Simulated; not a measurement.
In doubt: one-shot GW on d or f shells is unsure, so the values of those runs are not to be relied on.

A series of runs on LuBi2O4Cl (P4/mmm).

The structure is tetragonal, space group P4/mmm (No. 123). The conventional cell has a = 3.823 Å, b = 3.823 Å, c = 8.856 Å, α = 90.00°, β = 90.00°, γ = 90.00°. Nearest to Lu lie 8 O at 2.34 Å. Bi has 4 O at 2.23 Å nearest. Nearest to Cl lie 8 Bi at 3.33 Å. Nearest to O lie 2 Bi at 2.23 Å and 2 Lu at 2.34 Å. Farther neighbours and most contacts between anions are not listed.

```xyz
8
Lattice="3.8232 0.0000 0.0000 0.0000 3.8232 0.0000 0.0000 0.0000 8.8560" Properties=species:S:1:pos:R:3 pbc="T T T"
Lu    0.0000    0.0000    0.0000
Bi    1.9116    1.9116    6.3701
Bi    1.9116    1.9116    2.4859
Cl    0.0000    0.0000    4.4280
O     1.9116    0.0000    7.5099
O     0.0000    1.9116    7.5099
O     1.9116    0.0000    1.3461
O     0.0000    1.9116    1.3461
```

The cell and positions come from the Crystallography Open Database and are kept as given unless a step says otherwise. Spin-orbit coupling is left out unless a run names it.

G0W0 on r2SCAN, 6×6×2 mesh, hard PAW files, bands and screening cutoff raised together. Program: an electronic-structure code.

```
               run  1000 / bands  G0W0 gap (eV)
2228 bands, 380 eV        0.4488          2.780
1355 bands, 270 eV         0.738          2.711
 390 bands, 110 eV         2.564          2.517
```

Q: Fit the values against 1000 / bands by a straight line and predict the withheld run, 820 bands, 190 eV (1000 / bands = 1.22). How good is the prediction?

Least squares: the means are x = 1.25 and y = 2.669 eV; Σ(x − x̄)(y − ȳ) = -0.3096 and Σ(x − x̄)² = 2.631, so the slope is -0.1177.

G0W0: 2.816 −0.1177 x eV, with an r.m.s. residual of 0.014 eV. It predicts 2.673 eV; the run gave 2.637 eV, a miss of −0.036 eV, 14 % of the range of the series.

With all rows in place the slope between neighbours lies between -0.2387 and -0.08939, so the series is no line and its intercept is not to be trusted; the two rows nearest to it give 2.887 eV.

Limits: not at the basis limit; no spin-orbit coupling.

[Paths, hosts, dates, memory and timing lines, banners, echoed tables and standing remarks are left out of the program output.]

Wall times in the study that this comes from, which may hold more runs than are used here (G0W0, r2SCAN, LuBi2ClO4, 8 atoms, k-mesh 6×6×2, cutoff 1050 eV, contour deformation), all on 1 × NVIDIA H100 80GB HBM3 (shared by up to 3 runs) with 4 threads of AMD EPYC 7R13 (Zen 3), shared host:

| empty bands | screening cutoff | wall time |
| --- | --- | --- |
| 339 | 110 eV | 1.7 min |
| 769 | 190 eV | 3.4 min |
| 1304 | 270 eV | 4.3 min |
| 2177 | 380 eV | 9.5 min |

[Logs are printed without paths, hosts, clocks, repeated set-up lines and the standing remarks that a program may print on its own settings, such as how far it seeks lower states.]

[Runs of the session that timed out or met a known fault of the program may be left out.]

[Cells called generated may have been cut or substituted from an entry of the Crystallography Open Database or the Materials Project.]

[Hosts, paths, dates, database ids (printed as entryN), source tags and the programs' standing remarks are cut or masked in the printed files.]
